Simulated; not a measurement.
## BaSrP (model structure): what the settings do to the optical spectrum

How far do the settings move the optical read-outs of BaSrP (model structure)? The structure is a model built here, which may or may not match a known phase.

Method: DFT, PBE, plane-wave PAW, default files, scalar-relativistic, independent-particle optical response without local fields.

Most raw output is cut from this account.

## (1) The starting structure

The cell holds 3 atoms: 1 Ba, 1 Sr and 1 P. Cell: a = 4.205 Å, b = 4.205 Å, c = 29.948 Å, α = 90.0°, β = 90.0°, γ = 60.0°. All N replaced by P in a single layer of BaSrN. Vacuum lies along c. The height across the vacuum is the one that the program set for its solve, not the one typed.

## (2) Relaxation

Spectra hang on bond lengths, so the cell is first brought to its minimum.

This step: DFT, PBE, plane-wave PAW, default files, scalar-relativistic, relaxation.

input.yaml

```yaml
crystal:
  lattice:
    - [4.20493414, 0.0, 0.0]
    - [2.10246707, 3.64157979, 0.0]
    - [0.0, 0.0, 18.87980289]
  atoms:
    - { symbol: Ba, position: [0.66666667, 0.66666667, 0.41859594] }
    - { symbol: Sr, position: [0.33333333, 0.33333333, 0.58140406] }
    - { symbol: P, position: [0.0, 0.0, 0.50451926] }
  periodic: [true, true, false]
kpoints:
  mp_grid: { grid: [7, 7, 1] }
scf:
  occupations: { method: fermi_dirac, width: 0.05 }
hamiltonian:
  xc: pbe
  pseudopotentials: { kind: paw }
output:
  forces: true
  stress: true
relax:
  f_tol: 0.02
  max_steps: 50
  cell: {}
```

Launch:

```sh
> dft run input.yaml --threads 4 --pin off --max-ram 8192MiB --backend cpu --events-out ev --progress --plain --runs-dir out
```

The job ended after 11 s (4 threads of Intel Xeon Platinum 8488C (Sapphire Rapids), shared host; peak memory 0.85 GiB).

With the open boundary the program solves in a cell lengthened to 29.9 Å along the normal; volumes below are of that cell.

The steps of the relaxation:

```
step  energy less that of the first step (eV)  largest force component (eV/Å)  volume (Å³)
   1                                   0.0000                          1.6012       458.58
   2                                  -0.3655                          0.0701       468.83
   3                                  -0.4812                          0.0211       497.21
   4                                  -0.5294                          0.0188       529.88
   5                                  -0.5299                          0.0128       533.53
  6*                                  -0.5317                          0.0130       533.53
```

Relaxation steps marked * repeat the geometry before them on a plane-wave basis chosen anew for their cell, so energy and pressure can jump there.

Forces are held to the 6 operations that the run works with; a distortion that breaks them can't arise in this run.

```
cell as run  before  after  change
      a (Å)   4.205  4.536  +7.9 %
      b (Å)   4.205  4.536  +7.9 %
```

The atoms that moved most (Å, along periodic axes as changes of fractional coordinates times the final cell, across vacuum about the mean position):

```
atom     dx     dy      dz  length
 Ba1  0.000  0.000  -0.109   0.109
 Sr2  0.000  0.000   0.091   0.091
  P3  0.000  0.000   0.019   0.019
```

Final coordinates:

```
Ba Sr P
1.0
     4.53559    0.00000    0.00000
     2.26779    3.92793    0.00000
     0.00000    0.00000   29.94757
Ba Sr P
1 1 1
Direct
  0.66667 0.66667 0.26024
  0.33333 0.33333 0.36957
  0.00000 0.00000 0.31869
```

The relaxation ends with a largest force component of 0.013 eV/Å.

## (3) Spectrum

With the density converged, the vertical transitions are summed over the zone.

This step: DFT, PBE, plane-wave PAW, default files, scalar-relativistic, independent-particle optical response without local fields.

input.yaml

```yaml
crystal:
  lattice:
    - [4.5355854118, 0.0, 0.0]
    - [2.2677927059, 3.9279321877, 0.0]
    - [0.0, 0.0, 29.947570429]
  atoms:
    - { symbol: Ba, position: [0.6666666667, 0.6666666667, 0.2602404852] }
    - { symbol: Sr, position: [0.3333333333, 0.3333333333, 0.3695658075] }
    - { symbol: P, position: [0.0, 0.0, 0.318685577] }
  periodic: [true, true, false]
kpoints:
  mp_grid: { grid: [9, 9, 1] }
scf:
  occupations: { method: fermi_dirac, width: 0.05 }
hamiltonian:
  xc: pbe
  pseudopotentials: { kind: paw }
output:
  optics:
    e_range: [0, 20]
    de: 0.05
    sigma: 0.1
    drude_damping: 0.1
    nscf_kmesh: { grid: [18, 18, 1] }
    bands: { spectra_wanted_up_to: 20 }
```

Wall time 3.7 min (4 threads); peak memory 3.4 GiB.

Read-outs, printed or worked out from the files:

```
strongest absorbance peak                           : 6.431 eV
peak absorbance                                     : 11.68 %
bands summed                                        : 193
spectra valid up to                                 : 27.91 eV
program's estimate of the k-sum error in Im epsilon : 0.12 %
electrons in the f-sum                              : 23.60
```

The absorbance of the free sheet, E ∥ x or y has structure finer than the step of the table below, so its rows give means over 1 eV, whole bins alone (the curve runs from 0.3 to 20 eV). Peaks (eV: height): 2.5: 8.84, 3.4: 9.18, 4.0: 8.56, 5.6: 8.79, 6.5: 11.6, 14.7: 8.83, 18.8: 9.97.

Table of absorbance of the free sheet, E ∥ x or y by photon energy; means over each step:

```
photon energy (eV)  absorbance of the free sheet, E ∥ x or y (%)
                 1                                          1.08
                 2                                          3.97
                 3                                          7.49
                 4                                          6.85
                 5                                          5.98
                 6                                          8.46
                 7                                          5.53
                 8                                          3.28
                 9                                          2.11
                10                                          1.89
                11                                          1.93
                12                                          1.82
                13                                          1.74
                14                                          3.49
                15                                          5.12
                16                                          4.15
                17                                          5.84
                18                                          6.68
                19                                          7.36
```

## (4) Functional r2SCAN

r2SCAN is a meta-GGA; through the kinetic-energy density it tends to open gaps somewhat over a GGA.

This step: DFT, r2SCAN, plane-wave PAW, default files, scalar-relativistic, independent-particle optical response without local fields.

input.yaml, as its differences from that of step 3:

```diff
@@ -15,3 +15,3 @@
 hamiltonian:
-  xc: pbe
+  xc: r2scan
   pseudopotentials: { kind: paw }
```

Wall time 7.6 min (4 threads); peak memory 4.9 GiB.

This step gave:

- strongest absorbance peak: 7.029 eV
- peak absorbance: 11.85 %
- spectra valid up to: 29.56 eV
- program's estimate of the k-sum error in Im epsilon: 0.16 %
- electrons in the f-sum: 24.82

The absorbance of the free sheet has structure finer than the step of the table below, so its rows give means over 0.5 eV, whole bins alone (the curve runs from 0.3 to 20 eV). Peaks (eV: height): base run 2.50: 8.84, 3.40: 9.18, 4.00: 8.56, 5.60: 8.79, 6.45: 11.6, 14.70: 8.83, 18.75: 9.97; functional r2SCAN 2.80: 9.37, 3.85: 8.32, 4.50: 8.03, 7.05: 11.7, 15.50: 8.99, 18.90: 9.05, 19.85: 9.95.

The runs together. Absorbance of the free sheet against photon energy; means over each step:

```
photon energy (eV)  base run (%)  functional r2SCAN (%)
               1.0         0.636                  0.792
               1.5         0.583                  0.410
               2.0          3.58                   1.30
               2.5          7.80                   5.82
               3.0          6.77                   7.40
               3.5          8.18                   6.89
               4.0          6.97                   6.86
               4.5          6.40                   6.80
               5.0          5.68                   6.40
               5.5          6.97                   5.62
               6.0          7.61                   7.13
               6.5          9.23                   7.92
               7.0          4.82                   9.29
               7.5          3.86                   5.15
               8.0          3.54                   4.26
               8.5          2.54                   3.85
               9.0          2.00                   3.04
               9.5          2.10                   2.25
              10.0          1.87                   2.18
              10.5          1.73                   2.26
              11.0          1.97                   1.61
              11.5          1.83                   2.20
              12.0          1.84                   2.14
              12.5          1.87                   1.92
              13.0          1.83                   1.96
              13.5          1.29                   1.85
              14.0          3.53                   1.66
              14.5          6.94                   1.61
              15.0          4.47                   5.12
              15.5          4.16                   7.59
              16.0          3.97                   2.94
              16.5          4.77                   4.61
              17.0          6.13                   3.95
              17.5          5.67                   5.12
              18.0          7.10                   6.29
              18.5          7.23                   5.83
              19.0          8.30                   7.56
              19.5          4.18                   7.22
```

The strongest peak goes from 6.43 to 7.03 eV, at 2.1 times the base run's time.

## (5) Summary of results

- strongest absorbance peak: 6.43 eV
- peak absorbance: 11.7 %

What this shows: In the base run the highest peak of the absorbance, the carriers’ rise at the lowest energies apart, is 11.7 % of normally incident light, at 6.43 eV (E ∥ x, up to 20 eV). In the base run ε includes the program's bounded estimate of what the bands above those summed add. The carriers' damping of 0.1 eV is typed, not computed; it shapes the response at the lowest energies. Spin-orbit coupling is left out although heavy atoms are present. In the base run the cell is 29.9 Å high, and the in-plane polarisability is (ε − 1) times that height over 4π; a run in another cell uses its own height. The Fermi-Dirac width of 0.05 eV acts as an electron temperature of 580 K in the carriers' term.

[Logs are printed without paths, hosts, clocks, repeated set-up lines and the standing remarks that a program may print on its own settings, such as how far it seeks lower states.]

[Hosts, paths, dates, database ids (printed as entryN), source tags and the programs' standing remarks are cut or masked in the printed files.]
